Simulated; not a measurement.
# The substitutional impurity B_Si in SiO2 (P3_121) at charge −1, part 2 of 2

Aim: the structure, spin and electronic states of B_Si in SiO2 (P3_121) with charge −1. The model is a cell of 72 host atoms with 1 Si taken out and 1 B put in.

Plane-wave PAW DFT, r2SCAN; relaxation and single points of a defect supercell at fixed charge in a uniform background.

So far: Starting point; Relaxing the atoms, r2SCAN.

**3. Levels and charges at this geometry**

Level of this step: plane-wave PAW DFT, r2SCAN; single point of a charged defect supercell on the structure relaxed with r2SCAN; PAW set soft_1.

The relaxed structure is kept and the sampling changed to a 2×2×2 shifted mesh. This run also reports how far each state near the gap is spread.

The sampling is now a 2×2×2 shifted mesh.

Input file qm1.point/input.yaml:

```yaml
crystal:
  checkpoint: "../qm1.relax.run"
  host: checkpoint
total_charge: -1
basis:
  ecutwfc: 500
  xc_grid: 2
hamiltonian:
  xc: r2scan
  pseudopotentials: { kind: paw, paw: { folder: soft_1 } }
kpoints:
  mp_grid: { grid: [2, 2, 2], shift: [0.5, 0.5, 0.5] }
scf:
  occupations: { method: fermi_dirac, width: 0.01 }
  max_iter: 80
output:
  forces: true
  eigenvalues: true
  charged_corrections:
    epsilon: [2.49, 2.49, 2.52]
    static_epsilon: [4.64, 4.64, 4.86]
    defect_position: [0.265514, 0.265514, 0.5]
  eigenstates: { localisation: true }
  populations: true
  band_densities: [{ bands: [v1, v1] }, { bands: [c1, c1] }]
  write_density: true
  write_potential: true
  volumetric_format: npy
checkpoint:
  read: "../qm1.relax.run"
  write: "../qm1.point.run"
  compress: false
  write_wavefunctions: false
  write_every: 100000
```

On the command line:

```bash
> dft run input.yaml --threads 8 --pin off --max-ram 22609MiB --backend cpu --events-out ev --progress --plain --runs-dir out
```

Numbers of over 12 decimals in the logs are rounded to 6 here.

The log of the run:

```text
[...]
crystal.checkpoint: the structure is that of <dir>, a `relax` run, at its step 6: its result, under r2scan at a charge of -1 e; 72 atoms read, 0 with a starting moment; crystal.structure_sha256 for this input is
[...]
Crystal: 72 atoms, lattice volume = 908.797 Å³
Basis set: ecut = 500 eV, 23025 PW (Γ), exchange–correlation on 144×144×160 points (8 copies of the dense FFT grid, shifted against one another)
Bands: 264, of which v1, the nominal top of the filled ones, is band 192 counted from 1 (191 counted from 0)
Symmetry: 1 space group operations
[...]
k-points: 4 of 8 (time reversal used)
[...]
Stability of the state it starts from, as read at its close in the unpolarized treatment: not read negative (Ritz values of 1 − χ₀K, real part plus size of imaginary part, from 0.95 to 1.2, by its mixing steps under no symmetry)
[...]
SCF iter   4: F=-42232.522382 eV  HF=-42232.522382 eV  |F-HF|=7.89e-9  |Δ(HF+E_count)|=   1.04e-7  Δρ=1.78e-6  dr2=2.62e-8  dr2_τ=1.17e-9  ethr=2.60e-11  ⟨swp⟩=13.8  Hψ=8431  notcnv=0
SCF 1 converged in 4 iterations: F = -42232.522382 eV  dr2 = 2.62e-8
[...]
SCF converged after 4 iterations
Free energy (F): -42232.522382 eV
[...]
Internal energy: -42232.522382 eV  (E = F + TS)
E sigma→0 (E₀):  -42232.522382 eV
Fermi energy:    5.858239 eV
[...]
--- Forces (eV/Å), atoms counted from 1 ---
  atom   1  Si     0.00076579    -0.00014136     0.00101056
  atom   2  Si    -0.00814826    -0.00524262    -0.00675937
  [... 1 atom left out ...]
  atom   4  O     -0.00028256     0.00224838     0.00398478
  [... 4 atoms left out ...]
  atom   9  O      0.00009035    -0.00595924     0.00015444
  atom  10  B     -0.00117563     0.00122348     0.00174156
  [... 1 atom left out ...]
  atom  12  Si     0.00437542    -0.01456264     0.01209586
  [... 1 atom left out ...]
  atom  14  O     -0.00420507    -0.00202766    -0.00572093
  atom  15  O     -0.00104289     0.00523504    -0.00463267
  atom  16  O     -0.00145919     0.00554198    -0.00891049
  [... 13 atoms left out ...]
  atom  30  Si     0.00408025     0.00029028     0.01857206
  [... 7 atoms left out ...]
  atom  38  Si    -0.00161645     0.00245596    -0.01796062
  [... 34 atoms left out ...]
  max |Σ_I F_I| component: 6.36e-4 eV/Å
[...]
F Makov-Payne    = n/a  (the rows are of the electrons' constant alone; dft place-levels tells what screens the charge)
[...]
--- Band table (eV) ---
[...]
[... further k-points left out ...]
--- Löwdin populations: 72 sites ---
  site symbol       q [e]
     0     Si      2.2048
     1     Si      2.2251
  [... 1 atom left out ...]
     3      O      6.6669
  [... 4 atoms left out ...]
     8      O      6.6642
     9      B      2.3194
  [... 1 atom left out ...]
    11     Si      2.2251
  [... 1 atom left out ...]
    13      O      6.6642
    14      O      6.7967
    15      O      6.6669
  [... 13 atoms left out ...]
    29     Si      2.2252
  [... 7 atoms left out ...]
    37     Si      2.2252
  [... 34 atoms left out ...]
  spilling = 0.013470 (of n_electrons = 384.000000)
--- Band densities, each state counted as filled ---
  window                                       electrons  max residual (eV)  cut levels
  bands: [v1, v1]                               2.000000             3.1e-9           0
  bands: [c1, c1]                               2.000000             3.0e-4           0
```

Elapsed: 62 s, on 8 threads of Arm Neoverse V2, shared host; peak memory 5.4 GiB.

Under r2SCAN at a 2×2×2 shifted mesh the largest force component on this structure is 0.02 eV/Å.

States next to the filling edge at the first k-point, on the run's own zero (eigenstates.tsv). The participation number counts the atoms that a state is spread over, of 72; bands count from 0.

```tsv
spin	band	energy (eV)	occupation	participation	largest share on	share
both	186	1.815	2.00	37.1	O4	0.06
both	187	1.858	2.00	23.1	O14	0.10
both	188	2.103	2.00	9.0	O9	0.18
both	189	2.612	2.00	5.7	O14	0.27
both	190	2.624	2.00	5.8	O9	0.28
both	191	2.831	2.00	5.3	O4	0.27
both	192	9.298	0.00	63.9	O61	0.02
both	193	9.976	0.00	53.8	O49	0.03
both	194	10.045	0.00	50.5	O13	0.04
both	195	10.250	0.00	56.7	O67	0.04
both	196	10.725	0.00	55.1	O27	0.03
```

Under r2SCAN at the first k-point of a 2×2×2 shifted mesh, the highest filled state is spread over 5 of 72 atoms, and the lowest empty one, 6.47 eV above it, is spread over 64 of 72 atoms.

Löwdin populations of the atoms near the centre, and their excess over far atoms of the same element, which can also hold differences between inequivalent host sites (the log counts sites from 0):

```tsv
atom	distance from the centre (Å)	electrons	excess
B10	0.03	2.319	-
O14	1.45	6.664	-0.133
O9	1.45	6.664	-0.133
O16	1.49	6.667	-0.130
O4	1.50	6.667	-0.130
Si30	2.89	2.225	0.020
Si38	2.90	2.225	0.020
Si12	2.91	2.225	0.020
```

Smooth density of the highest filled band in the ac plane at fractional y = 0.266, through the centre, with atoms of Si and O and B within 0.45 Å of it.

Ten steps, logarithmic in the rise over the least value, from '_' (0.00 Å⁻³) to '@' (0.49 Å⁻³), each cell a mean:
```
________________________________________________________
________________________________________________________
________________________________________________________
________________________________________________________
________________________________________________________
________________________________________________________
________________________________________________________
______________........__________________________________
______________::--::..__________________________________
______________::--::..__________________________________
________________..____..::..____________________________
____________________--****==::______________________..__
__________....____..==@@%%**::____________________::--..
______::**##++::__--**##**==::____....__________..::::..
____::**@@@@##==__--++++::________..__....______________
__..--++####**--__..::--::..________......______________
____..--====--..______..________________________________
__________..____________________________________________
________________________________________________________
________________________________________________________
________________________________________________________
________________________________________________________
________________________________________________________
________________________________________________________
```
Columns run along a (9.8 Å), rows up along c (10.8 Å). Atoms in or near the plane, at fractional coordinates: Si at (0.26, 0.00), Si at (0.01, 0.34), O at (0.41, 0.45), B at (0.26, 0.50), Si at (0.00, 0.83), O at (0.42, 0.94), Si at (0.76, 0.00), Si at (0.49, 0.34), O at (0.63, 0.39), O at (0.92, 0.44), Si at (0.76, 0.50), Si at (0.50, 0.83), O at (0.92, 0.94).

Smooth density of the lowest empty band in the ac plane at fractional y = 0.266, through the centre, with atoms of Si and O and B within 0.45 Å of it.

Values in units of 1e-2 Å⁻³, 13 rows by 16 columns, each cell a mean:
```
0.2 0.1 0.2 0.1 0.2 0.2 1.6 0.6 0.1 0.1 0.2 0.1 0.2 0.2 1.6 0.4
0.2 0.1 0.4 0.1 0.2 0.1 0.4 0.2 0.2 0.1 0.4 0.1 0.2 0.1 0.4 0.2
0.1 0.2 0.1 0.1 0.2 0.3 0.3 0.3 0.1 0.2 0.2 0.2 0.3 0.4 0.4 0.3
0.0 0.1 0.2 0.2 0.2 0.2 0.2 0.1 0.0 0.1 0.3 0.3 0.3 0.3 0.3 0.1
0.1 0.1 0.1 0.1 0.1 0.1 0.1 0.1 0.1 0.2 0.2 0.2 0.2 0.2 0.2 0.1
0.1 0.1 0.1 0.0 0.0 0.0 0.1 0.1 0.2 0.3 0.3 0.3 0.2 0.3 0.2 0.1
0.1 0.1 0.0 0.0 0.0 0.1 0.3 0.1 0.1 0.1 0.2 0.2 0.1 0.1 0.5 0.1
0.1 0.1 0.2 0.1 0.0 0.1 0.6 0.3 0.1 0.1 0.5 0.2 0.1 0.1 1.2 0.3
0.1 0.1 0.1 0.1 0.1 0.1 0.2 0.1 0.1 0.1 0.1 0.1 0.2 0.2 0.1 0.1
0.1 0.1 0.2 0.2 0.2 0.3 0.3 0.2 0.1 0.1 0.2 0.2 0.3 0.3 0.2 0.1
0.1 0.1 0.2 0.2 0.2 0.2 0.2 0.1 0.1 0.2 0.3 0.2 0.2 0.2 0.2 0.1
0.3 0.3 0.3 0.2 0.2 0.3 0.3 0.3 0.3 0.3 0.3 0.2 0.1 0.2 0.3 0.3
0.3 0.4 0.4 0.3 0.2 0.3 0.1 0.1 0.3 0.4 0.4 0.4 0.2 0.3 0.1 0.1
```
Columns run along a (9.8 Å), rows up along c (10.8 Å). Atoms in or near the plane, at fractional coordinates: Si at (0.26, 0.00), Si at (0.01, 0.34), O at (0.41, 0.45), B at (0.26, 0.50), Si at (0.00, 0.83), O at (0.42, 0.94), Si at (0.76, 0.00), Si at (0.49, 0.34), O at (0.63, 0.39), O at (0.92, 0.44), Si at (0.76, 0.50), Si at (0.50, 0.83), O at (0.92, 0.94).

Valence density in the ac plane at fractional y = 0.266, through the centre, with atoms of Si and O and B within 0.45 Å of it. It is the smooth field of the valence electrons, not physical close to the nuclei.

Ten steps, logarithmic in the rise over the least value, from '_' (0.0 e/Å³) to '@' (5.8 e/Å³), each cell a mean:
```
--::::--++++==----**%%@@%%**--::::--==++==----**##%%%%**
==--==**####++====**%%@@@@##==--==**####++====**%%@@@@##
====++##%%##++----==**####**====++**####++----==**####**
::--==++**++==::..::--======::--==++**++--::..::--======
--====----::..______..::------====----::..______..::----
++++==::..____________..::==++++==::..____________..--==
++++==::..____________..::--====--::..____________..::==
----::..____......______..::----::..____......______..::
......____..::::::..________......____..::::::..______..
________..::--==--::..______________..::------::..______
________..--==++==----::::..________..----------::::::..
::..__..::========++****++==......::------::::==++**++==
--::::--++++++++++##%%@@%%**--::::==++++==----**%%@@@@**
++--==**####**++==**%%@@@@**==--++**####**====**%%@@@@##
==--++**%%%%**==--==**##**++--==**##%%##++----==**####**
--::==++**++==::..::--====--::--++******==::....--======
======----::::..____..::----====------::..______....::--
++++==--..____________..--==++==--::..____________..::==
++++==::..____________..::======--..________________::--
----::..______....______..::----::..____........____..::
......____..::::::..______......______..::----::..______
________..::------::..______________..::--====--....____
______..::----------::::....______..::----------::::....
..__....::----::::==++++++--..__....::--::::::==++++==--
```
Columns run along a (9.8 Å), rows up along c (10.8 Å). Atoms in or near the plane, at fractional coordinates: Si at (0.26, 0.00), Si at (0.01, 0.34), O at (0.41, 0.45), B at (0.26, 0.50), Si at (0.00, 0.83), O at (0.42, 0.94), Si at (0.76, 0.00), Si at (0.49, 0.34), O at (0.63, 0.39), O at (0.92, 0.44), Si at (0.76, 0.50), Si at (0.50, 0.83), O at (0.92, 0.94).

From the caveats of place-levels on the r2SCAN run of this state at a 2×2×2 shifted mesh, each cut to its opening words:

- charge −1: its alignment with the host at atomic sites is doubtful: the mean over the far sites moves by -0.0559 eV from their farther parts to their nearer, more than [...]
- charge −1: its displacements don't fall off away from the defect: farther atoms stand 0.075 Å off the host's places

**4. Results**

* charge: −1
* total moment: none, the run has no spin polarisation
* energy gained in the first finished relaxation of this state as set up: 4.53 eV, from the randomly displaced start
* largest displacement from the ideal sites: 0.17 Å
* neighbours of B10: O 1.47, O 1.47, O 1.48, O 1.48, Si 2.90, Si 2.90, Si 2.90, Si 2.91 Å
* correction by place-levels, image charge and alignment (r2SCAN): 0.52 eV
* move of B10 off its site: 0.03 Å
* highest filled state at the first k-point: spread over 5 of 72 atoms
* lowest empty state at the first k-point: 6.47 eV above it, spread over 64 of 72 atoms

In words: At charge −1 the cell relaxes by 4.53 eV from its start (a figure that depends in part on that start) in its first finished relaxation; after the last one (r2SCAN) atoms stand up to 0.17 Å from the ideal sites; at the first k-point the highest filled state is spread over 5 of 72 atoms and the lowest empty one lies 6.47 eV above it. place-levels (r2SCAN) holds charge −1 at 0 μB, and puts (0/−1) at 1.13 eV above the valence top, with a gap of 6.60 eV. The energy fell by 4.529 eV from the randomly displaced start; against the sites as typed, Si38 ends farthest off, by 0.17 Å, once the mean shift is taken out. Against a neutral run at the same places, place-levels reads the difference in charge as narrow (1.86 Å where it is widest against the cell, wide from 1.88 Å); the carrier so read can be that of either run. Keep in mind: r2SCAN makes the gap too small and tends to spread out bound carriers.

[Logs are printed without paths, hosts, clocks, repeated set-up lines and the standing remarks that a program may print on its own settings, such as how far it seeks lower states.]

[Hosts, paths, dates, database ids (printed as entryN), source tags and the programs' standing remarks are cut or masked in the printed files.]

[A defect's name tells the site on which it was built; relaxed atoms can leave that site.]

[For some hosts the program warned that the k-mesh of the response run may be too coarse for force constants and the static dielectric constant; such warnings are not shown here.]
